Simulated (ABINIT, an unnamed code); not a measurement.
# Excitons of LiCl (Fm-3m) on ever denser meshes, part 4 of 4

How far does the k mesh set the exciton binding of LiCl (Fm-3m)?

ABINIT 10.8.3.22 (patched build) and the unnamed code; LDA and many-body steps on it, plane waves. Known limits of the many-body steps: not at the basis limit; coarse k mesh; bindings not settled in the k mesh.

So far. Step 13 (Empty states on the mesh, 8×8×8 mesh, 19 bands): On this mesh the gap is 6.032 eV.

The database entry behind the starting cell differs from later determinations by our own check (0.1 to 0.3 % short, probably kX units), so it need not match the best structure at ambient conditions.

**15. Window without empty bands**

Level of this step: Bethe-Salpeter equation on LDA with a scissors shift, plane waves, norm-conserving pseudopotentials (ABINIT).

Input file run.abi:

```
acell 3*1.0 Angstrom
rprim 
  0.000000000000 2.564770000000 2.564770000000
  2.564770000000 0.000000000000 2.564770000000
  2.564770000000 2.564770000000 -0.000000000000
ntypat 2
znucl 3 17
natom 2
typat 1 2
xred 
  0.000000000000 0.000000000000 0.000000000000
  0.500000000000 0.500000000000 0.500000000000
pp_dirpath "pseudos"
pseudos "Li.upf, Cl.upf"
ecut 33
ngkpt 4 4 4
nshiftk 1
shiftk 0 0 0
kptopt 1
chksymbreak 0
istwfk *1
occopt 1
irdwfk 1
optdriver 99
bs_calctype 1
mbpt_sciss 2.859 eV
bs_loband 3
nband 5
bs_exchange_term 1
bs_coulomb_term 11
bs_coupling 0
bs_algorithm 1
bs_freq_mesh 0 12 0.1 eV
zcut 0.15 eV
ecuteps 4
ecutwfn 16.5
inclvkb 2
irdscr 1
indata_prefix "in"
outdata_prefix "out"
tmpdata_prefix "tmp"
```

Started as:

```sh
> abinit run.abi > log
```

Numbers of over 12 decimals in the logs are rounded to 6 here.

Log:

```text
.Version 10.8.3.22 of ABINIT. v10.8.2 released Aug 2026.

 Symmetries : space group Fm -3 m (#225); Bravais cF (face-center cubic)
================================================================================
 Values of the parameters that define the memory need of the present run
     intxc =       0    ionmov =       0      iscf =       7    lmnmax =       6
     lnmax =       6     mgfft =      27  mpssoang =       3    mqgrid =    3001
     natom =       2  nloc_mem =       1    nspden =       1   nspinor =       1
    nsppol =       1      nsym =      48    n1xccc =    2501    ntypat =       2
    occopt =       1   xclevel =       1
-    mband =           5        mffmem =           1         mkmem =           8
       mpw =         742          nfft =       19683          nkpt =           8
================================================================================
  Rough estimation (10% accuracy) of disk space for files :
================================================================================

--------------------------------------------------------------------------------
------------- Echo of variables that govern the present computation ------------
--------------------------------------------------------------------------------
 -outvars: echo values of preprocessed input variables --------
            acell      1.8897261259E+00  1.8897261259E+00  1.8897261259E+00 Bohr

     bs_algorithm           1
     bs_freq_mesh      0.00000000E+00  4.40991866E-01  3.67493222E-03 Hartree
        bs_loband           3
      chksymbreak           0
             ecut      1.65000000E+01 Hartree
          ecuteps      4.00000000E+00 Hartree
          ecutwfn      1.65000000E+01 Hartree
-          fftalg         112
           irdscr           1
[...]
--- Pseudopotential description ------------------------------------------------
- Li Generated using ONCVPSP code by D. R. Hamann
-  3.00000   3.00000  180309                  znucl, zion, pspdat
12 -1012 1 -1 1944                            pspcod,pspxc,lmax,lloc,mmax
     nproj     2     2     0
  pspatm : epsatm=    2.61415252
         --- l  ekb(1:nproj) -->
[...]
pspatm: atomic psp has been read  and splines computed

- Cl Generated using ONCVPSP code by D. R. Hamann
- 17.00000   7.00000  180309                  znucl, zion, pspdat
12 -1012 2 -1 1016                            pspcod,pspxc,lmax,lloc,mmax
     nproj     2     2     2
  pspatm : epsatm=    8.88507506
         --- l  ekb(1:nproj) -->
[...]
1    3.854313    1.104197
             2   -2.920207   -0.831515
 pspatm: atomic psp has been read  and splines computed

   1.14992276E+02                                ecore*ucvol(ha*bohr**3)
--------------------------------------------------------------------------------

 ==== K-mesh for the wavefunctions ====
 Number of points in the irreducible wedge :     8
 Reduced coordinates and weights :

     1)     0.00000000E+00  0.00000000E+00  0.00000000E+00       0.01563
     2)     2.50000000E-01  0.00000000E+00  0.00000000E+00       0.12500
     3)     5.00000000E-01  0.00000000E+00  0.00000000E+00       0.06250
[...]
Together with 48 symmetry operations and time-reversal symmetry
 yields    64 points in the full Brillouin Zone.

 ==== Q-mesh for the screening function ====
 Number of points in the irreducible wedge :     8
 Reduced coordinates and weights :

[...]
7)     5.00000000E-01  5.00000000E-01  0.00000000E+00       0.04688
     8)    -2.50000000E-01  5.00000000E-01  2.50000000E-01       0.09375

 Together with 48 symmetry operations and time-reversal symmetry
 yields    64 points in the full Brillouin Zone.

--- !ERROR
message: |
    BSp%nbnds cannot be smaller than homo
    while BSp%nbnds = 5 and Dtset%nelect =    10.00

--- from the log ---
BSp%nbnds cannot be smaller than homo
    while BSp%nbnds = 5 and Dtset%nelect =    10.00
```

The run stopped with an error.

The program's words: BSp%nbnds cannot be smaller than homo while BSp%nbnds = 5 and Dtset%nelect =    10.00

The fault put into this input: window without empty bands.

**16. The runs together**

```
                                   run   mesh  transitions  broadening (eV)  direct gap (eV)  lowest state (eV)  binding (eV)  mesh cell's term (eV)  tallest peak (eV)  height
                              excitons  4×4×4          768             0.15            8.848              7.675         1.173                  1.056               8.30    10.6
            triplet (no exchange term)  4×4×4          384             0.15            8.848              7.625         1.223                  1.056                  -       -
                   beyond Tamm-Dancoff  4×4×4          384             0.15            8.848              7.690         1.158                  1.056               8.30    9.66
RPA with local fields (no direct term)  4×4×4          768             0.15            8.848                  -             -                      -              11.50    9.16
                       model screening  4×4×4          768             0.15            8.848                  -             -                  1.039               8.40    10.8
        denser, shifted k mesh (6×6×6)  6×6×6         2592             0.15            8.925                  -             -                  0.693               8.50    11.6
        denser, shifted k mesh (8×8×8)  8×8×8         6144             0.15            8.892                  -             -                  0.520               8.20    11.7
```

**17. Results**

```
excitons                               : lowest state 7.675 eV (not settled in the k mesh)
triplet (no exchange term)             : lowest state 7.625 eV (not settled in the k mesh)
beyond Tamm-Dancoff                    : lowest state 7.690 eV (not settled in the k mesh)
RPA with local fields (no direct term) : tallest peak 11.5 eV
model screening                        : tallest peak 8.4 eV
denser, shifted k mesh (6×6×6)         : tallest peak 8.5 eV
denser, shifted k mesh (8×8×8)         : tallest peak 8.2 eV
```

What this shows: On the 4×4×4 mesh the lowest exciton lies at 7.675 eV, 1.173 eV below the direct gap; one cell of the mesh carries a screened Coulomb term of 1.06 eV, so this binding is not shown settled. Triplet (no exchange term), against «excitons (4×4×4)»: the lowest state moves by −0.050 eV (keys changed: nband, bs_exchange_term and bs_freq_mesh). Triplets are dark. Beyond Tamm-Dancoff, against «excitons (4×4×4)»: the lowest state moves by +0.015 eV (keys changed: nband, bs_coupling and bs_freq_mesh). RPA with local fields (no direct term), against «excitons (4×4×4)»: the tallest peak goes from 8.30 eV to 11.50 eV (keys changed: bs_coulomb_term, bs_algorithm, bs_haydock_niter and bs_haydock_tol). Model screening, against «excitons (4×4×4)»: the tallest peak goes from 8.30 eV to 8.40 eV (keys changed: bs_coulomb_term, bs_algorithm, irdscr, mdf_epsinf, irdden, bs_haydock_niter and bs_haydock_tol). Denser, shifted k mesh (6×6×6), against «model screening (4×4×4)»: the tallest peak goes from 8.40 eV to 8.50 eV (keys changed: ngkpt, shiftk, kptopt and ecuteps). Denser, shifted k mesh (8×8×8), against «denser, shifted k mesh (6×6×6)»: the tallest peak goes from 8.50 eV to 8.20 eV (keys changed: ngkpt). For «beyond Tamm-Dancoff» the program prints the energy to 0.01 eV alone, so further digits and smaller shifts mean nothing. A rigid shift treats all transitions alike. In the G0W0 table the openings from the upper filled bands to the empty bands at the same k run from +2.86 to +3.27 eV (median +3.27), where the shift is +2.86 eV, so peaks stand off by such differences. Lines within a few meV of each other can be one level split by numerical noise, or distinct levels. Screening is static and electronic alone, and only transitions inside the band window count. The 4×4×4 mesh is coarse for this cell, which bears on the long-range parts of exchange and screening.

[Paths, hosts, dates, memory and timing lines, banners, echoed tables and standing remarks are left out of the program output.]

[Logs are printed without paths, hosts, clocks, repeated set-up lines and the standing remarks that a program may print on its own settings, such as how far it seeks lower states.]

[Runs of the session that timed out or met a known fault of the program may be left out.]

[Hosts, paths, dates, database ids (printed as entryN), source tags and the programs' standing remarks are cut or masked in the printed files.]

[G0W0 gaps are taken among the corrected bands and points alone; a level outside them can change the order at an edge.]

[Where the unnamed code stands beside ABINIT at settings called matched, ABINIT's density can come from a denser mesh and the files from another edition; pairs whose starting gaps differed by over 0.03 eV were left out, so agreement reads better than it is.]
